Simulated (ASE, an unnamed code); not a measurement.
# How settings change the result for C6BrNF4 (C2/c) (96 atoms), part 2 of 3

Aim: see how far forces, energy, pressure and gap of C6BrNF4 (C2/c) (96 atoms) move when the settings change, and what each change costs. A setting counts as converged where the r.m.s. difference of forces stays under 1 % of the r.m.s. force.

unnamed code; Kohn-Sham DFT, PBE, PAW (set soft_2), plane waves.

The cell: 48 C, 8 Br, 8 N and 32 F. The cell is under 6 Å thick along one periodic direction.

So far. Step 3 (K-mesh 2×4×2): Forces differ from the reference by 0.55 meV/Å r.m.s., 0.051 % of their size, well within a tolerance of 1 %; the gap by -0.0055 eV. It took 4.8 min and 10 cycles; the reference's time can't be set against it, since the two runs asked for unlike analyses. Step 4 (Functional PBEsol): Forces differ from the reference by 168 meV/Å r.m.s., 16 % of their size; the pressure by -2.1 GPa and the gap by -0.042 eV.

**5. Own harder PAW set (1050 eV)**

The potentials are swapped, which tests an error that a higher cutoff doesn't remove. The valence count goes from 512 to 592 electrons, so the frozen core changes too. Besides, the cutoff goes from 420 to 1050 eV.

This step: Kohn-Sham DFT, PBE, PAW (dft set), plane waves (unnamed code).

Contents of input.yaml:

```yaml
crystal:
  lattice:
    - [13.707, 0.0, 0.0]
    - [0.0, 5.597, 0.0]
    - [-4.15847, 0.0, 17.65486]
  atoms:
    [... the 96 atom lines of step 2 ...]
kpoints:
  mp_grid: { grid: [1, 3, 1] }
hamiltonian:
  xc: pbe
  pseudopotentials: { kind: paw, source: dft }
scf:
  occupations: { method: gaussian, width: 0.05 }
output:
  forces: true
  stress: true
  populations: intrinsic
  dos:
    method: { smearing: { sigma: 0.08 } }
    de: 0.1
    projected: { site_lists: { Br: [Br], C: [C], F: [F], "N": ["N"] } }
  eigenvalues: true
```

The run is started by

```
$ dft run input.yaml --threads 4 --pin off --max-ram 15872MiB --backend cpu --events-out ev --progress --plain --runs-dir out
```

Numbers of over 12 decimals in the logs are rounded to 6 here.

Output:

```text
[...]
Crystal: 96 atoms, lattice volume = 1354.447 Å³
Basis set: ecut = 1050 eV, 104561 PW (Γ), exchange–correlation on 300×120×384 points (8 copies of the dense FFT grid, shifted against one another)
Bands: 392, of which v1, the nominal top of the filled ones, is band 296 counted from 1 (295 counted from 0)
Symmetry: 1 space group operations
[...]
k-points: 2 of 3 (time reversal used)
[...]
SCF iter   1: F=—  HF=-90207.675687 eV  |F-HF|=—  |Δ(HF+E_count)|=         —  Δρ=2.24e-1  dr2=9.60e2  ethr=3.10e-3  ⟨swp⟩=6.0  Hψ=3794  notcnv=0  defer=95
[...]
SCF iter  15: F=—  HF=-90031.368317 eV  |F-HF|=—  |Δ(HF+E_count)|=   4.98e-7  Δρ=5.27e-6  dr2=2.27e-7  ethr=1.73e-10  ⟨swp⟩=2.0  Hψ=1046  notcnv=0  defer=184
SCF iter  16: F=-90031.368317 eV  HF=-90031.368317 eV  |F-HF|=1.04e-8  |Δ(HF+E_count)|=   6.98e-8  Δρ=2.68e-6  dr2=5.36e-8  ethr=1.69e-11  ⟨swp⟩=18.5  Hψ=5800  notcnv=0
SCF 1 converged in 16 iterations: F = -90031.368317 eV  dr2 = 5.36e-8
[...]
SCF converged after 16 iterations
Free energy (F): -90031.368317 eV
[...]
Internal energy: -90031.368317 eV  (E = F + TS)
E sigma→0 (E₀):  -90031.368317 eV
Fermi energy:    3.391649 eV
[...]
Σ components = -90031.368317   (vs F -90031.368317, Δ=0.00e0)
--- Forces (eV/Å), atoms counted from 1 ---
  atom   1  C     -0.74127553    -1.56166608    -1.65704637
  atom   2  C      3.04291722     0.43398771    -0.87896236
  atom   3  C      0.70565450     0.71250919     0.35902394
  atom   4  C      1.67227353    -0.11120960    -0.01787670
[...]
atom  96  F      1.43260686     0.12698978    -0.39893973
  max |Σ_I F_I| component: 6.04e-5 eV/Å
--- Stress (GPa, compression-positive) ---
        4.722095       0.005083       0.611933
        0.005083       2.931709       0.352676
        0.611933       0.352676       1.936793
  P = ⅓ Tr σ = 3.1969 GPa (31.969 kbar)
--- Band table (eV) ---
[...]
--- intrinsic populations: 96 sites ---
  site symbol       q [e]
     0      C      4.0627
     1      C      4.0677
     2      C      4.0709
[...]
95      F      7.2204
  spilling = -0.000000 (of n_electrons = 592.000000)
```

The job ended after 5.6 min (4 threads of Arm Neoverse V2, shared host; peak memory 11 GiB; 22 min of CPU time).

The program notes that it cut back its work space to fit the memory limit.

Keys that differ from the reference: hamiltonian.pseudopotentials.kind = "paw" and hamiltonian.pseudopotentials.source = "dft".

Forces differ from the reference by 17 meV/Å r.m.s., 1.6 % of their size; the pressure by +0.031 GPa. It took 5.6 min and 16 cycles; the reference's time can't be set against it, since the two runs asked for unlike analyses.

**6. Cutoff 600 eV**

The basis is enlarged, to see how much basis error the reference still holds. It goes from 420 to 600 eV.

This step: Kohn-Sham DFT, PBE, PAW (set soft_2), plane waves (unnamed code).

input.yaml, the sections that differ from step 5:

```yaml
hamiltonian:
  xc: pbe
output:
  forces: true
  stress: true
  populations: true
  dos:
    method: { smearing: { sigma: 0.15 } }
    de: 0.1
    projected: { site_lists: { Br: [Br], C: [C], F: [F], "N": ["N"] } }
  eigenvalues: true
basis:
  ecutwfc: "600 eV"
# crystal, kpoints, scf: as in step 5
```

Output:

```text
[...]
Crystal: 96 atoms, lattice volume = 1354.447 Å³
Basis set: ecut = 600 eV, 45235 PW (Γ), exchange–correlation on 240×90×300 points (8 copies of the dense FFT grid, shifted against one another)
Bands: 352, of which v1, the nominal top of the filled ones, is band 256 counted from 1 (255 counted from 0)
Symmetry: 1 space group operations
[...]
k-points: 2 of 3 (time reversal used)
[...]
SCF iter   1: F=—  HF=-63200.955973 eV  |F-HF|=—  |Δ(HF+E_count)|=         —  Δρ=5.05e-3  dr2=2.19e-1  ethr=1.77e-3  ⟨swp⟩=5.5  Hψ=2934  notcnv=0  defer=109
[...]
SCF iter   9: F=—  HF=-63200.965301 eV  |F-HF|=—  |Δ(HF+E_count)|=   1.17e-7  Δρ=5.09e-6  dr2=3.97e-7  ethr=3.59e-10  ⟨swp⟩=2.0  Hψ=968  notcnv=0  defer=167
SCF iter  10: F=-63200.965301 eV  HF=-63200.965301 eV  |F-HF|=1.13e-8  |Δ(HF+E_count)|=   1.61e-8  Δρ=1.81e-6  dr2=5.68e-8  ethr=1.95e-11  ⟨swp⟩=16.0  Hψ=4479  notcnv=0
SCF 1 converged in 10 iterations: F = -63200.965301 eV  dr2 = 5.68e-8
[...]
SCF converged after 10 iterations
Free energy (F): -63200.965301 eV
[...]
Internal energy: -63200.965301 eV  (E = F + TS)
E sigma→0 (E₀):  -63200.965301 eV
Fermi energy:    2.974091 eV
[...]
Σ components = -63200.965301   (vs F -63200.965301, Δ=0.00e0)
--- Forces (eV/Å), atoms counted from 1 ---
  atom   1  C     -0.73640598    -1.57485845    -1.66674999
  atom   2  C      3.03810561     0.42613711    -0.87201454
  atom   3  C      0.71176824     0.70156266     0.35050197
  atom   4  C      1.66568054    -0.12165419    -0.00928481
[...]
atom  96  F      1.39610820     0.12396792    -0.39430143
  max |Σ_I F_I| component: 6.85e-5 eV/Å
--- Stress (GPa, compression-positive) ---
        4.617733       0.004734       0.584239
        0.004734       2.926925       0.353050
        0.584238       0.353050       1.935140
  P = ⅓ Tr σ = 3.1599 GPa (31.599 kbar)
--- Band table (eV) ---
[...]
--- Löwdin populations: 96 sites ---
  site symbol       q [e]
     0      C      4.0796
     1      C      4.1013
     2      C      4.0969
[...]
95      F      7.1755
  spilling = 0.009644 (of n_electrons = 512.000000)
```

The job ended after 93 s (4 threads; peak memory 5.8 GiB).

Forces differ from the reference by 2.3 meV/Å r.m.s., 0.22 % of their size, well within a tolerance of 1 %; the energy by -4.4 meV/atom. It took 93 s and 10 cycles; the reference's time can't be set against it, since the two runs asked for unlike analyses.

**7. Support functions low**

With localised support functions most steps grow linearly with size, though the diagonalisation grows faster unless the density matrix is cut; this run measures error and cost at this size. The level low gives here a grid of 90×36×108 points and a radius of 3.68 Å.

This step: Kohn-Sham DFT, PBE, PAW (set soft_2), localised support functions (low) (unnamed code).

input.yaml, the sections that differ from step 6:

```yaml
scf:
  occupations: { method: gaussian, width: 0.05 }
  eigensolver: { kind: { support_functions: { accuracy: low } } }
  max_iter: 150
output:
  forces: true
  stress: true
  eigenvalues: true
# crystal, kpoints, hamiltonian: as in step 6
# basis: removed
```

Output:

```text
Warning: scf.eigensolver.kind.support_functions: disabling space-group detection — the functions' gradient is summed over unrotated k-points, so no spatial operation reduces the k-mesh or symmetrises the density; time reversal is kept, so that k and −k are solved as one point where they differ and the mesh holds both, and exact exchange and, on two spinor components, a DFT+U term hold to it where the run has them: [...]
settings of this run that can trade accuracy for cost: scf.eigensolver.kind.support_functions; scf.eigensolver.kind.support_functions.accuracy: low [...]
[...]
Crystal: 96 atoms, lattice volume = 1354.447 Å³
Basis set: ecut = 420 eV, 26507 PW (Γ), exchange–correlation on 240×90×270 points (8 copies of the dense FFT grid, shifted against one another)
Bands: 308, of which v1, the nominal top of the filled ones, is band 256 counted from 1 (255 counted from 0)
Symmetry: 1 space group operations
k-points: 2 of 3 (time reversal used)
[...]
Eigensolver: Support functions (low, 90×36×108 points, laid for a spacing of at most 0.181454 Å, radius 3.675884 Å, 4 species' potentials softened for the grid, 4 wholly corrected for its errors in the mean over positions, 4 with the egg-box correction, energy correction by stochastic trace)
[...]
SCF iter   1: F=—  HF=-63310.257202 eV  |F-HF|=—  |Δ(HF+E_count)|=         —  Δρ=2.01e-1  dr2=8.04e2  ethr=1.00e-1
[...]
SCF iter  12: F=—  HF=-63201.064743 eV  |F-HF|=—  |Δ(HF+E_count)|=   3.63e-3  Δρ=6.68e-5  dr2=9.01e-5  ethr=7.19e-8  κ⁻¹=2.3e-5(r=7)
SCF iter  13: F=-63201.067625 eV  HF=-63201.067633 eV  |F-HF|=8.08e-6  |Δ(HF+E_count)|=   2.89e-3  Δρ=3.20e-5  dr2=1.83e-5  ethr=1.76e-8
SCF 1 converged in 13 iterations: F = -63201.101206 eV  dr2 = 1.83e-5
[...]
SCF converged after 13 iterations
Stability not checked: this state was not tested for a lower state beside it, because the mixer in use, unlike msr1, does not test its closes by its own steps (another_mixer; see scf.mixing.algorithm and scf.lower_state_search)
Free energy (F): -63201.101206 eV
[...]
Internal energy: -63201.101206 eV  (E = F + TS)
E sigma→0 (E₀):  -63201.101206 eV
Fermi energy:    2.974497 eV
[...]
Σ components = -63201.101206   (vs F -63201.101206, Δ=0.00e0)
--- Forces (eV/Å), atoms counted from 1 ---
  atom   1  C     -0.73679655    -1.57454389    -1.66650875
  atom   2  C      3.03853604     0.42692524    -0.87340256
  atom   3  C      0.71191959     0.70241534     0.35105181
  atom   4  C      1.66580096    -0.12114810    -0.00969769
[...]
atom  96  F      1.39101589     0.12345339    -0.39269089
  max |Σ_I F_I| component: 3.44e-3 eV/Å
--- Stress (GPa, compression-positive) ---
        4.614354       0.005012       0.584703
        0.005009       2.928420       0.352592
        0.584702       0.352591       1.936656
  P = ⅓ Tr σ = 3.1598 GPa (31.598 kbar)
--- Band table (eV) ---
[...]
```

Run time: 2.9 min. Hardware: 4 threads; peak memory 3.5 GiB.

The program notes that the band table was not solved further than the SCF left it and it switched symmetry off.

Keys that differ from the reference: support_functions.accuracy = "low" and scf.max_iter = 150.

Forces differ from the reference by 3.6 meV/Å r.m.s., 0.34 % of their size, within a tolerance of 1 %; the energy by -5.8 meV/atom. It took 2.9 min and 13 cycles; the reference's time can't be set against it, since the two runs asked for unlike analyses.

**8. Cutoff 500 eV**

A higher cutoff tests whether the basis of the reference is converged. It goes from 420 to 500 eV.

This step: Kohn-Sham DFT, PBE, PAW (set soft_2), plane waves (unnamed code).

input.yaml, the sections that differ from step 7:

```yaml
scf:
  occupations: { method: gaussian, width: 0.05 }
output:
  forces: true
  stress: true
  populations: intrinsic
  dos:
    method: { smearing: { sigma: 0.08 } }
    de: 0.1
    projected: { site_lists: { Br: [Br], C: [C], F: [F], "N": ["N"] } }
  eigenvalues: true
basis:
  ecutwfc: "500 eV"
# crystal, kpoints, hamiltonian: as in step 7
```

Output:

```text
[...]
Crystal: 96 atoms, lattice volume = 1354.447 Å³
Basis set: ecut = 500 eV, 34323 PW (Γ), exchange–correlation on 200×90×270 points (8 copies of the dense FFT grid, shifted against one another)
Bands: 352, of which v1, the nominal top of the filled ones, is band 256 counted from 1 (255 counted from 0)
Symmetry: 1 space group operations
[...]
k-points: 2 of 3 (time reversal used)
[...]
SCF iter   1: F=—  HF=-63200.882113 eV  |F-HF|=—  |Δ(HF+E_count)|=         —  Δρ=5.06e-3  dr2=2.19e-1  ethr=1.77e-3  ⟨swp⟩=5.5  Hψ=2934  notcnv=0  defer=106
[...]
SCF iter   9: F=—  HF=-63200.891140 eV  |F-HF|=—  |Δ(HF+E_count)|=   1.21e-7  Δρ=5.12e-6  dr2=4.02e-7  ethr=3.64e-10  ⟨swp⟩=2.0  Hψ=968  notcnv=0  defer=163
SCF iter  10: F=-63200.891140 eV  HF=-63200.891140 eV  |F-HF|=1.05e-8  |Δ(HF+E_count)|=   1.72e-8  Δρ=1.78e-6  dr2=5.67e-8  ethr=1.95e-11  ⟨swp⟩=16.0  Hψ=4433  notcnv=0
SCF 1 converged in 10 iterations: F = -63200.891140 eV  dr2 = 5.67e-8
[...]
SCF converged after 10 iterations
Free energy (F): -63200.891140 eV
[...]
Internal energy: -63200.891140 eV  (E = F + TS)
E sigma→0 (E₀):  -63200.891140 eV
Fermi energy:    2.974347 eV
[...]
Σ components = -63200.891140   (vs F -63200.891140, Δ=0.00e0)
--- Forces (eV/Å), atoms counted from 1 ---
  atom   1  C     -0.73618840    -1.57520267    -1.66695918
  atom   2  C      3.03785048     0.42576772    -0.87167877
  atom   3  C      0.71219039     0.70126653     0.35024122
  atom   4  C      1.66552211    -0.12219515    -0.00886062
[...]
atom  96  F      1.39864288     0.12431444    -0.39460746
  max |Σ_I F_I| component: 6.84e-5 eV/Å
--- Stress (GPa, compression-positive) ---
        4.630886       0.004697       0.584235
        0.004697       2.932918       0.353153
        0.584234       0.353152       1.939158
  P = ⅓ Tr σ = 3.1677 GPa (31.677 kbar)
--- Band table (eV) ---
[...]
--- intrinsic populations: 96 sites ---
  site symbol       q [e]
     0      C      4.1461
     1      C      4.1685
     2      C      4.1636
[...]
95      F      7.2163
  spilling = -0.000000 (of n_electrons = 512.000000)
```

Run time: 72 s. Hardware: 4 threads; peak memory 4.6 GiB.

Forces differ from the reference by 1.5 meV/Å r.m.s., 0.14 % of their size, well within a tolerance of 1 %; the energy by -3.6 meV/atom.

**9. Dispersion D3(BJ)**

Semilocal functionals miss long-range dispersion, so a term for it is added. Such a term doesn't depend on the density, so the levels stay.

This step: Kohn-Sham DFT, PBE+D3(BJ), PAW (set soft_2), plane waves (unnamed code).

input.yaml, the sections that differ from step 8:

```yaml
hamiltonian:
  xc: pbe
  dispersion: d3bj
output:
  forces: true
  stress: true
  populations: true
  dos:
    method: { smearing: { sigma: 0.1 } }
    de: 0.1
    projected: { site_lists: { Br: [Br], C: [C], F: [F], "N": ["N"] } }
  eigenvalues: true
# crystal, kpoints, scf: as in step 8
# basis: removed
```

Output:

```text
[...]
Crystal: 96 atoms, lattice volume = 1354.447 Å³
Basis set: ecut = 420 eV, 26507 PW (Γ), exchange–correlation on 192×80×250 points (8 copies of the dense FFT grid, shifted against one another)
Bands: 352, of which v1, the nominal top of the filled ones, is band 256 counted from 1 (255 counted from 0)
Symmetry: 1 space group operations
[...]
k-points: 2 of 3 (time reversal used)
[...]
SCF iter   1: F=—  HF=-63209.087426 eV  |F-HF|=—  |Δ(HF+E_count)|=         —  Δρ=4.97e-3  dr2=2.16e-1  ethr=1.77e-3  ⟨swp⟩=5.5  Hψ=2938  notcnv=0  defer=105
[...]
SCF iter   9: F=—  HF=-63209.097253 eV  |F-HF|=—  |Δ(HF+E_count)|=   1.30e-7  Δρ=5.03e-6  dr2=3.88e-7  ethr=3.66e-10  ⟨swp⟩=2.0  Hψ=968  notcnv=0  defer=156
SCF iter  10: F=-63209.097253 eV  HF=-63209.097253 eV  |F-HF|=8.40e-9  |Δ(HF+E_count)|=   1.32e-8  Δρ=1.75e-6  dr2=5.36e-8  ethr=1.95e-11  ⟨swp⟩=16.0  Hψ=4258  notcnv=0
SCF 1 converged in 10 iterations: F = -63209.097253 eV  dr2 = 5.36e-8
[...]
SCF converged after 10 iterations
Free energy (F): -63209.097253 eV
[...]
Internal energy: -63209.097253 eV  (E = F + TS)
E sigma→0 (E₀):  -63209.097253 eV
Fermi energy:    2.974010 eV
[...]
Σ components = -63209.097253   (vs F -63209.097253, Δ=0.00e0)
--- Forces (eV/Å), atoms counted from 1 ---
  atom   1  C     -0.72946560    -1.61079113    -1.69335947
  atom   2  C      3.04270205     0.41149416    -0.85980440
  atom   3  C      0.71794119     0.68063082     0.33232737
  atom   4  C      1.66973699    -0.13483296     0.00203929
[...]
atom  96  F      1.41355409     0.12896368    -0.39359099
  max |Σ_I F_I| component: 6.28e-5 eV/Å
--- Stress (GPa, compression-positive) ---
        3.932533       0.003812       0.541208
        0.003812       2.069407       0.358810
        0.541207       0.358810       0.947717
  P = ⅓ Tr σ = 2.3166 GPa (23.166 kbar)
--- Band table (eV) ---
[...]
--- Löwdin populations: 96 sites ---
  site symbol       q [e]
     0      C      4.0796
     1      C      4.1013
     2      C      4.0969
[...]
95      F      7.1756
  spilling = 0.009641 (of n_electrons = 512.000000)
```

Elapsed: 55 s, on 4 threads; peak memory 3.7 GiB; 3.6 min of CPU time.

Forces differ from the reference by 20 meV/Å r.m.s., 1.9 % of their size; the pressure by -0.85 GPa.

**10. Γ point alone**

Dropping to Γ tests how far the cell itself samples the zone.

This step: Kohn-Sham DFT, PBE, PAW (set soft_2), plane waves (unnamed code).

Changes to input.yaml since step 9:

```diff
@@ -8,6 +8,5 @@
 kpoints:
-  mp_grid: { grid: [1, 3, 1] }
+  mp_grid: { grid: [1, 1, 1] }
 hamiltonian:
   xc: pbe
-  dispersion: d3bj
 scf:
```

Output:

```text
[...]
Crystal: 96 atoms, lattice volume = 1354.447 Å³
Basis set: ecut = 420 eV, 26507 PW (Γ), exchange–correlation on 192×80×250 points (8 copies of the dense FFT grid, shifted against one another)
Bands: 352, of which v1, the nominal top of the filled ones, is band 256 counted from 1 (255 counted from 0)
Symmetry: 1 space group operations
[...]
k-points: 1
[...]
SCF iter   1: F=—  HF=-63201.709798 eV  |F-HF|=—  |Δ(HF+E_count)|=         —  Δρ=5.00e-3  dr2=2.29e-1  ethr=1.77e-3  ⟨swp⟩=6.0  Hψ=1535  notcnv=0  defer=27
[...]
SCF iter  10: F=-63201.722439 eV  HF=-63201.722439 eV  |F-HF|=1.24e-8  |Δ(HF+E_count)|=   6.71e-9  Δρ=1.97e-6  dr2=6.33e-8  ethr=1.95e-11  ⟨swp⟩=16.0  Hψ=2232  notcnv=0
SCF 1 converged in 10 iterations: F = -63201.722439 eV  dr2 = 6.33e-8
[...]
SCF converged after 10 iterations
Free energy (F): -63201.722439 eV
[...]
Internal energy: -63201.722439 eV  (E = F + TS)
E sigma→0 (E₀):  -63201.722439 eV
Fermi energy:    2.992073 eV
[...]
--- Forces (eV/Å), atoms counted from 1 ---
  atom   1  C     -0.74888665    -1.68631063    -1.88103957
  atom   2  C      3.01916282     0.33046058    -0.69311357
  atom   3  C      0.72902746     0.62237371     0.15186677
  atom   4  C      1.64330410    -0.21514913     0.20811362
  atom   5  C      2.06310698     1.04495234     0.77947474
  atom   6  C     -2.31459262     2.72633658    -2.39377914
  atom   7  C     -0.03630045     0.00328204     0.30778831
  atom   8  C      4.02424749    -1.43644189    -0.01989593
  atom   9  C      2.69941167    -2.36991141    -1.17202258
  atom  10  C     -0.46177422    -1.04516388     1.37362487
  atom  11  C      0.95246227    -0.19744525     0.04977038
  atom  12  C      0.01798461    -0.52731995     0.43294878
  atom  13  C     -0.71024228    -2.31184903    -1.34204879
  atom  14  C      2.50237400    -0.78283014     1.53006063
[...]
atom  95  F     -2.79126472     0.19276219     0.34179887
  atom  96  F      1.41874677     0.16014482    -0.35428240
  max |Σ_I F_I| component: 8.41e-5 eV/Å
--- Stress (GPa, compression-positive) ---
        5.010702       0.001926       0.479816
        0.001926       1.244127       0.357248
        0.479815       0.357248       2.446109
  P = ⅓ Tr σ = 2.9003 GPa (29.003 kbar)
--- Band table (eV) ---
[...]
--- Löwdin populations: 96 sites ---
  site symbol       q [e]
     0      C      4.0820
     1      C      4.1052
     2      C      4.0998
[...]
95      F      7.1751
  spilling = 0.009433 (of n_electrons = 512.000000)
```

Run time: 16 s. Hardware: 4 threads; peak memory 1.6 GiB; 62 s of CPU time.

Forces differ from the reference by 77 meV/Å r.m.s., 7.2 % of their size, far over a tolerance of 1 %; the energy by -12 meV/atom, the pressure by -0.27 GPa and the gap by +0.011 eV. The setting is coarser than the default on purpose.

**11. A run with a doubtful setting**

The input is spoilt on purpose; the run shows how that looks.

input.yaml, the sections that differ from step 10:

```yaml
kpoints:
  mp_grid: { grid: [0, 3, 1] }
scf:
  occupations: { method: gaussian, width: 0.05 }
  max_iter: 80
output:
  forces: true
# crystal, hamiltonian: as in step 10
```

Output:

```text
Error: invalid value for `kpoints.mp_grid.grid`: each dimension must be in 1..=255
```

It took 0.04 s on 4 threads; peak memory 0.072 GiB.

The run ended with an error.

The program's message: “Error: invalid value for `kpoints.mp_grid.grid`: each dimension must be in 1..=255”

The fault in the input: a zero in the k-mesh (kpoints.mp_grid.grid = [0, 3, 1]). The fix is to set kpoints.mp_grid.grid back to [1, 3, 1].

(Continued in part 3 of 3.)

[Logs are printed without paths, hosts, clocks, repeated set-up lines and the standing remarks that a program may print on its own settings, such as how far it seeks lower states.]

[Hosts, paths, dates, database ids (printed as entryN), source tags and the programs' standing remarks are cut or masked in the printed files.]
